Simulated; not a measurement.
# NaF (Fm-3m):F_i (8-fold void), thermodynamic levels from a 54-atom cell

Wanted: the transition levels of a self-interstitial in NaF (Fm-3m), from a cell of 54 host atoms with 1 F put in.

Method: place-levels on HSE06 runs: charge-transition levels and formation energies with image-charge correction and potential alignment at the atomic sites.

### Step 1. The starting structure

The cell holds 55 atoms: 27 Na and 28 F. Cell: a = 9.816 Å, b = 9.816 Å, c = 9.816 Å, α = 60.0°, β = 60.0°, γ = 60.0°. It derives from NaF (space group Fm-3m). Nearest the centre at fractional (0.250, 0.250, 0.917): F55 at 0.00 Å, Na25 at 2.00 Å, F2 at 2.00 Å, Na7 at 2.00 Å, Na19 at 2.00 Å, F12 at 2.00 Å, F24 at 2.00 Å, F6 at 2.00 Å.

Structure file:

```xyz
55
Lattice="0.0000 6.9412 6.9412 6.9412 0.0000 6.9412 6.9412 6.9412 0.0000" Properties=species:S:1:pos:R:3 pbc="T T T"
Na    0.0000    0.0000    0.0000
F     2.3137    2.3137    2.3137
Na    2.3137    2.3137    0.0000
F     4.6275    4.6275    2.3137
Na    4.6275    4.6275    0.0000
F     6.9412    6.9412    2.3137
Na    2.3137    0.0000    2.3137
F     4.6275    2.3137    4.6275
Na    4.6275    2.3137    2.3137
F     6.9412    4.6275    4.6275
Na    6.9412    4.6275    2.3137
F     9.2550    6.9412    4.6275
Na    4.6275    0.0000    4.6275
F     6.9412    2.3137    6.9412
Na    6.9412    2.3137    4.6275
F     9.2550    4.6275    6.9412
Na    9.2550    4.6275    4.6275
F    11.5687    6.9412    6.9412
Na    0.0000    2.3137    2.3137
F     2.3137    4.6275    4.6275
Na    2.3137    4.6275    2.3137
F     4.6275    6.9412    4.6275
Na    4.6275    6.9412    2.3137
F     6.9412    9.2550    4.6275
Na    2.3137    2.3137    4.6275
F     4.6275    4.6275    6.9412
Na    4.6275    4.6275    4.6275
F     6.9412    6.9412    6.9412
Na    6.9412    6.9412    4.6275
F     9.2550    9.2550    6.9412
Na    4.6275    2.3137    6.9412
F     6.9412    4.6275    9.2550
Na    6.9412    4.6275    6.9412
F     9.2550    6.9412    9.2550
Na    9.2550    6.9412    6.9412
F    11.5687    9.2550    9.2550
Na    0.0000    4.6275    4.6275
F     2.3137    6.9412    6.9412
Na    2.3137    6.9412    4.6275
F     4.6275    9.2550    6.9412
Na    4.6275    9.2550    4.6275
F     6.9412   11.5687    6.9412
Na    2.3137    4.6275    6.9412
F     4.6275    6.9412    9.2550
Na    4.6275    6.9412    6.9412
F     6.9412    9.2550    9.2550
Na    6.9412    9.2550    6.9412
F     9.2550   11.5687    9.2550
Na    4.6275    4.6275    9.2550
F     6.9412    6.9412   11.5687
Na    6.9412    6.9412    9.2550
F     9.2550    9.2550   11.5687
Na    9.2550    9.2550    9.2550
F    11.5687   11.5687   11.5687
F     8.0981    8.0981    3.4706
```

The host's dielectric constants go in as inputs: 1.90 for the electrons alone, 5.29 with the ions, computed on the host (DFPT, PBEsol).

The cell's shortest repeat is 9.8 Å.

### Step 2. Charge states

Levels follow from differences of total energies between charge states, each relaxed by itself.

Each atom starts 0.05 Å or so off its site in a random direction: a symmetric start keeps its symmetry, and would miss off-centre moves and Jahn–Teller distortions. Forces are taken at one point at (¼, ¼, ¼). The cell holds 1 electron more than the neutral one, with a uniform background that keeps it neutral on the whole.

One of the inputs; charge, spin and start change from state to state.

Input file qm1.relax/input.yaml:

```yaml
crystal:
  lattice:
    - [0.0, 2.31374787, 2.31374787]
    - [2.31374787, 0.0, 2.31374787]
    - [2.31374787, 2.31374787, 0.0]
  atoms:
    - { symbol: Na, position: [0.0, 0.0, 0.0] }
    - { symbol: F, position: [0.5, 0.5, 0.5] }
  supercell: [3, 3, 3]
  defects: [{ interstitial: { symbol: F, position: [0.25, 0.25, 0.916667] } }]
total_charge: -1
basis:
  ecutwfc: 420
  xc_grid: 2
hamiltonian:
  xc: pbesol
kpoints:
  mp_grid: { grid: [1, 1, 1], shift: [0.25, 0.25, 0.25] }
scf:
  occupations: { method: fixed }
  max_iter: 80
output:
  forces: true
  charged_corrections:
    epsilon: 1.9
    static_epsilon: 5.29
    defect_position: [0.25, 0.25, 0.916667]
relax:
  f_tol: 0.02
  max_steps: 60
  random_displacement: { amplitude: 0.05, seed: 9761 }
checkpoint:
  write: "../qm1.relax.run"
  compress: false
  write_wavefunctions: true
  write_every: 100000
```

Run with:

```
dft run input.yaml --threads 32 --pin off --max-ram 84787MiB --backend cuda --events-out ev --progress --plain --runs-dir out --max-vram 78GiB
```

Exact exchange opens the gap and lessens the self-interaction that spreads bound carriers; this run is a single point that starts from the saved hybrid relaxation.

The run of this state that the levels use, under HSE06:

Input file qm1.hybq/input.yaml:

```yaml
crystal:
  checkpoint: "../qm1.hrelax.run"
  host: checkpoint
total_charge: -1
basis:
  ecutwfc: 420
  xc_grid: 2
hamiltonian:
  xc: hse06
kpoints:
  mp_grid: { grid: [1, 1, 1], shift: [0.25, 0.25, 0.25] }
scf:
  occupations: { method: fermi_dirac, width: 0.01 }
  max_iter: 80
output:
  forces: true
  charged_corrections:
    epsilon: 1.9
    static_epsilon: 5.29
    defect_position: [0.25, 0.25, 0.916667]
  eigenvalues: true
checkpoint:
  read: "../qm1.hrelax.run"
  write: "../qm1.hybq.run"
  compress: false
  write_wavefunctions: false
  write_every: 100000
```

Relaxations under PBEsol at one point at (¼, ¼, ¼); times on 1 × NVIDIA GB200 with 32 threads of Arm Neoverse V2, shared host:

| charge | moment (μB) | occupations | outcome | steps | largest displacement against the far atoms (Å) | time |
| --- | --- | --- | --- | --- | --- | --- |
| −1 | 0 | fixed | converged | 5 | 0.44 | 2.8 s |
| 0 | 1 | fixed | converged | 8 | 1.05 | 6.6 s |
| +1 | 0 | fixed | not converged | - | - | 2 s |
| +1 | 0 | fermi-dirac | converged | 18 | 1.92 | 12 s |

Relaxations under HSE06 at the zone centre alone; times on 1 × NVIDIA GB200 with 32 threads of Arm Neoverse V2, shared host:

```csv
charge,moment (μB),occupations,outcome,steps,largest displacement against the far atoms (Å),time
−1,0,fixed,converged,1,0.44,3 s
0,1,fixed,converged,4,1.08,16 s
+1,0,fermi-dirac,converged,4,1.96,8.6 s
```

Single points under HSE06 at one point at (¼, ¼, ¼); times on 1 × NVIDIA GB200 with 32 threads of Arm Neoverse V2, shared host:

```
charge  moment (μB)  occupations    outcome   time
    −1            0  fermi-dirac  converged  4.5 s
     0            1  fermi-dirac  converged  7.2 s
    +1            0  fermi-dirac  converged  5.3 s
```

Distances (Å) from F55 to the nearest atoms after relaxation with HSE06:

| charge | moment (μB) | 1. | 2. | 3. | 4. | 5. | 6. |
| --- | --- | --- | --- | --- | --- | --- | --- |
| −1 | 0 | Na 2.04 | Na 2.04 | Na 2.04 | Na 2.04 | F 2.44 | F 2.44 |
| 0 | 1 | F 1.83 | Na 2.11 | Na 2.11 | Na 2.11 | F 2.66 | F 2.67 |
| +1 | 0 | F 1.68 | Na 2.39 | Na 2.39 | Na 2.40 | Na 2.40 | Na 2.69 |

### Step 3. Placing the levels, HSE06, the zone centre alone

Exact exchange opens the gap and lessens the self-interaction that spreads bound carriers; this run is a single point that starts from the saved hybrid relaxation.

qm1.hyb/input.yaml, as its differences from qm1.hybq/input.yaml of step 2:

```diff
@@ -10,3 +10,3 @@
 kpoints:
-  mp_grid: { grid: [1, 1, 1], shift: [0.25, 0.25, 0.25] }
+  mp_grid: { grid: [1, 1, 1] }
 scf:
@@ -21,5 +21,6 @@
   eigenvalues: true
+  eigenstates: { localisation: true }
 checkpoint:
   read: "../qm1.hrelax.run"
-  write: "../qm1.hybq.run"
+  write: "../qm1.hyb.run"
   compress: false
```

Wall time 3 s (1 × NVIDIA GB200 with 32 threads of Arm Neoverse V2, shared host); peak memory 1.4 GiB.

Input file levels.hyb.yaml:

```yaml
host:
  run: host.hyb.run
states: [qm1.hyb.run, q0_M1.hyb.run, qp1.hyb.run]
geometry_from:
  qm1.hyb.run: qm1.hrelax.run
  q0_M1.hyb.run: q0_M1.hrelax.run
  qp1.hyb.run: qp1.hrelax.run
chemical_potentials:
  F:
    energy: -805.249335
    dataset: <sha256 of the dataset>
```

Run with:

```
dft place-levels levels.hyb.yaml -- --threads 32 --pin off --max-ram 84787MiB
```

Numbers of over 12 decimals in the logs are rounded to 6 here.

Output:

```text
Error: states: the alignment at the far atoms does not stand for every charged run (states[2] (qp1.hyb.run): no potential alignment: what the cell's atoms and the host's sites leave over but for strayed atoms and the sites that these left (strays included: [...]
```

Wall time 0.18 s (32 threads).

The input was rejected at the start.

The program's message: “Error: states: the alignment at the far atoms does not stand for every charged run (states[2] (qp1.hyb.run): no potential alignment: what the cell's atoms and the host's sites leave over but for stray …”

### Step 4. Placing the levels, HSE06, the zone centre alone

Exact exchange opens the gap and lessens the self-interaction that spreads bound carriers; this run is a single point that starts from the saved hybrid relaxation.

qm1.hyb/input.yaml is that of step 3.

The job ended after 3 s (1 × NVIDIA GB200 with 32 threads; peak memory 1.4 GiB).

levels.hyb.yaml is levels.hyb.yaml with these lines changed:

```diff
-states: [qm1.hyb.run, q0_M1.hyb.run, qp1.hyb.run]
+states: [qm1.hyb.run, q0_M1.hyb.run]
-  qp1.hyb.run: qp1.hrelax.run
```

Output:

```text
(0/-1) 3.521 eV above the valence edge, 4.988 eV under the conduction edge
formation energy of charge 0: +1.271 eV with the Fermi level at the valence edge
formation energy of charge -1: +4.792 eV with the Fermi level at the valence edge
  edges by hse06, gap 8.509 eV; the host is sampled to repeats of 9.82 Å
[... the lines on each state left out ...]
```

Elapsed: 0.13 s, on 32 threads of Arm Neoverse V2, shared host.

Under HSE06 the gap is 8.51 eV, (0/−1) 3.52 eV.

### Step 5. place-levels, HSE06, one point at (¼, ¼, ¼)

Input file levels.hybq.yaml:

```yaml
host:
  run: host.hybq.run
states: [qm1.hybq.run, q0_M1.hybq.run, qp1.hybq.run]
geometry_from:
  qm1.hybq.run: qm1.hrelax.run
  q0_M1.hybq.run: q0_M1.hrelax.run
  qp1.hybq.run: qp1.hrelax.run
chemical_potentials:
  F:
    energy: -805.249335
    dataset: <sha256 of the dataset>
```

Run with:

```
dft place-levels levels.hybq.yaml -- --threads 32 --pin off --max-ram 84787MiB
```

Output:

```text
Error: states: the alignment at the far atoms does not stand for every charged run (states[2] (qp1.hybq.run): no potential alignment: what the cell's atoms and the host's sites leave over but for strayed atoms and the sites that these left (strays included: [...]
```

Wall time 0.14 s (32 threads).

The program refused the input before any cycle.

The program's message: “Error: states: the alignment at the far atoms does not stand for every charged run (states[2] (qp1.hybq.run): no potential alignment: what the cell's atoms and the host's sites leave over but for stra …”

### Step 6. Levels against the band edges, HSE06, one point at (¼, ¼, ¼)

A charged cell interacts with its images and the background, and its potential has another zero than the host's. place-levels removes the first by a point-charge model, screened by the static dielectric constant since the ions have relaxed around the charge, and the second by comparing potentials at atoms far from the defect.

The host is a run of the defect-free crystal in the same cutoffs, grids and k-points, so that basis and sampling errors cancel in part in the differences. The host is run in a cell of 2 atoms on a matching mesh. Its band edges are searched through the zone by a band path, so the gap is smaller than, or equal to, that on the mesh. Chemical potentials are energies per atom of F (F2 molecule), run with the same functional and cutoff.

levels.hybq.yaml, the sections that differ from step 5:

```yaml
states: [qm1.hybq.run, q0_M1.hybq.run]
geometry_from:
  qm1.hybq.run: qm1.hrelax.run
  q0_M1.hybq.run: q0_M1.hrelax.run
# host, chemical_potentials: as in step 5
```

Output:

```text
(0/-1) 3.518 eV above the valence edge, 4.986 eV under the conduction edge
formation energy of charge 0: +1.278 eV with the Fermi level at the valence edge
formation energy of charge -1: +4.796 eV with the Fermi level at the valence edge
  edges by hse06, gap 8.504 eV; the host is sampled to repeats of 9.82 Å
  the defect's cells are sampled to repeats of 9.82 Å, like sampling
  charge 0: +0.000 eV for its dipole among its images, +0.000 omitted
  charge -1: -62831.7976 eV with its correction of +0.391 eV, at epsilon 5.29, aligned at sites: +0.0585 eV, mean over 22 atomic sites at or beyond 4.91 Å from the defect at [0.2500, 0.2500, 0.9167], with +0.000000 for the charge's moments and without [...]
  of the host: a hybrid's levels can ripple along a path where its exchange mesh is coarse, and an extremum then takes the crest, of which none of its warnings tells: converge the edges in the exchange mesh (kpoints.mp_grid)
  of states[1] (q0_M1.hybq.run): its alignment with the host at atomic sites is doubtful: the mean over the far sites moves by +0.0909 eV from their farther parts to their nearer, more than 0.05 eV. [...]
  of states[0] (qm1.hybq.run): how wide its charge is, is not read beside other atoms or cores, and a band state would take no correction. [...]
```

The job ended after 0.12 s (32 threads).

Under HSE06 the gap is 8.50 eV, (0/−1) 3.52 eV.

Levels between the charges placed, in eV above the valence top:

```csv
,gap (eV),(0/−1)
HSE06,8.50,3.52
```

Corrections by state:

```csv
charge,moment (μB),image terms and alignment (eV),band filling (eV),ε used,"over the lowest of its charge, as the program ranks them, band filling apart (eV)"
0,1.0,0.000,-,-,0.000
−1,0.0,0.391,-,5.29,0.000
```

From the program's caveats on the states, each cut to its opening words:

- charge 0 (1 μB): its alignment with the host at atomic sites is doubtful: the mean over the far sites moves by +0.0909 eV from their farther parts to their nearer, more than [...]
- charge 0 (1 μB): its displacements don't fall off away from the defect: farther atoms stand 0.022 Å off the host's places
- charge 0 (1 μB): flagged: stability check not made
- charge −1: how wide its charge is, is not read beside other atoms or cores, and a band state would take no correction
- charge −1: its alignment with the host at atomic sites is doubtful: the mean over the far sites moves by +0.1795 eV from their farther parts to their nearer, more than [...]
- charge −1: its displacements don't fall off away from the defect: farther atoms stand 0.024 Å off the host's places

Chemical potentials of the elements' reference phases, run alike. Formation energy by charge state (elemental references; gap 8.50 eV):

```csv
charge,at valence top (eV),at conduction bottom (eV),correction included (eV)
0,1.28,1.28,0.00
−1,4.80,-3.71,0.39
```

```csv
Fermi level (eV),lowest formation energy (eV)
0.00,1.28
0.77,1.28
1.54,1.28
2.32,1.28
3.09,1.28
3.86,0.93
4.64,0.15
5.41,-0.62
6.19,-1.39
6.96,-2.16
7.73,-2.94
8.50,-3.71
```

### Step 7. Levels against the band edges, PBE0 form with 0.526 exact exchange

PBE0 form with 0.526 exact exchange on the same structure is run to see how far the result rests on the functional.

qm1.hyb2/input.yaml, as its differences from qm1.hyb/input.yaml of step 4:

```diff
@@ -8,3 +8,3 @@
 hamiltonian:
-  xc: hse06
+  xc: { preset: pbe0, exx: 0.526 }
 kpoints:
@@ -21,6 +21,5 @@
   eigenvalues: true
-  eigenstates: { localisation: true }
 checkpoint:
   read: "../qm1.hrelax.run"
-  write: "../qm1.hyb.run"
+  write: "../qm1.hyb2.run"
   compress: false
```

The job ended after 3.7 s (1 × NVIDIA GB200 with 32 threads; peak memory 1.5 GiB).

Input file levels.hyb2.yaml:

```yaml
host:
  run: host.hyb2.run
states: [qm1.hyb2.run, q0_M1.hyb2.run, qp1.hyb2.run]
geometry_from:
  qm1.hyb2.run: qm1.hrelax.run
  q0_M1.hyb2.run: q0_M1.hrelax.run
  qp1.hyb2.run: qp1.hrelax.run
```

Run with:

```
dft place-levels levels.hyb2.yaml -- --threads 32 --pin off --max-ram 84787MiB
```

Output:

```text
Error: states: the alignment at the far atoms does not stand for every charged run (states[2] (qp1.hyb2.run): no potential alignment: what the cell's atoms and the host's sites leave over but for strayed atoms and the sites that these left (strays included: [...]
```

Elapsed: 0.17 s, on 32 threads.

The input was rejected at the start.

The program's message: “Error: states: the alignment at the far atoms does not stand for every charged run (states[2] (qp1.hyb2.run): no potential alignment: what the cell's atoms and the host's sites leave over but for stra …”

### Step 8. Levels against the band edges, PBE0 form with 0.526 exact exchange

PBE0 form with 0.526 exact exchange on the same structure is run to see how far the result rests on the functional.

qm1.hyb2/input.yaml is that of step 7.

Wall time 3.7 s (1 × NVIDIA GB200 with 32 threads); peak memory 1.5 GiB; 9.6 s of CPU time.

Input file levels.hyb2.yaml:

```yaml
host:
  run: host.hyb2.run
states: [qm1.hyb2.run, q0_M1.hyb2.run]
geometry_from:
  qm1.hyb2.run: qm1.hrelax.run
  q0_M1.hyb2.run: q0_M1.hrelax.run
```

Output:

```text
(0/-1) 5.898 eV above the valence edge, 6.735 eV under the conduction edge
  edges by {"exchange":"pbe","correlation":"pbe","exx":{"coeff":0.526,"omega":null}}, gap 12.633 eV; the host is sampled to repeats of 9.82 Å
[... the lines on each state left out ...]
```

Run time: 0.12 s. Hardware: 32 threads.

Under PBE0 form with 0.526 exact exchange the gap is 12.63 eV, (0/−1) 5.90 eV.

### Step 9. Side by side

Levels between neighbouring charges, in eV above each run's own valence top:

|  | gap (eV) | (0/−1) | GPU time a state at this stage (restarts are quicker than cold starts) |
| --- | --- | --- | --- |
| HSE06, zone centre alone | 8.51 | 3.52 | 5.1 s |
| HSE06, (¼, ¼, ¼) | 8.50 | 3.52 | 5.7 s |
| PBE0 form with 0.526 exact exchange on HSE06 structures, zone centre alone | 12.63 | 5.90 | 5 s |

### Step 10. Outcome

```
gap of the host                                                             : 8.50 eV (HSE06)
level (0/minus 1)                                                           : 3.52 eV above the valence top
lowest of the charges placed, just above the valence top (0.02 eV)          : 0
lowest of the charges placed, just below the conduction bottom (0.02 eV)    : −1
lowest formation energy at mid-gap of the charges run, elemental references : 0.54 eV
```

Of the charges placed (−1 and 0), the lowest changes at 3.52 eV (0/−1) above the valence top, in a gap of 8.50 eV. Charges above 0 and below −1 were not placed, so these runs say nothing of levels that involve them. States placed: 0 at 1 μB; −1 at 0 μB. Other spin states or structures, where not listed, weren't placed. At charge 0 and +1 the atom put in ends up to 1.9 Å from its starting place, so the name tells the start alone and the levels can join different sites. Charge +1 was tried but is not among the states placed, though a run of it finished at this stage. The program doubts the alignment of potentials for at least one state, a sign that the cell is small. Keep in mind: one k-point off the zone centre stands for the whole zone; where a gas molecule sets a chemical potential or the host's formation energy, its binding is uncorrected.

[Logs are printed without paths, hosts, clocks, repeated set-up lines and the standing remarks that a program may print on its own settings, such as how far it seeks lower states.]

[Hosts, paths, dates, database ids (printed as entryN), source tags and the programs' standing remarks are cut or masked in the printed files.]

[Where a table of states has a column of steps, it counts the stored structures, which are thinned; the runs took as many ionic steps or more.]

[A defect's name tells the site on which it was built; relaxed atoms can leave that site.]

[For some hosts the program warned that the k-mesh of the response run may be too coarse for force constants and the static dielectric constant; such warnings are not shown here.]
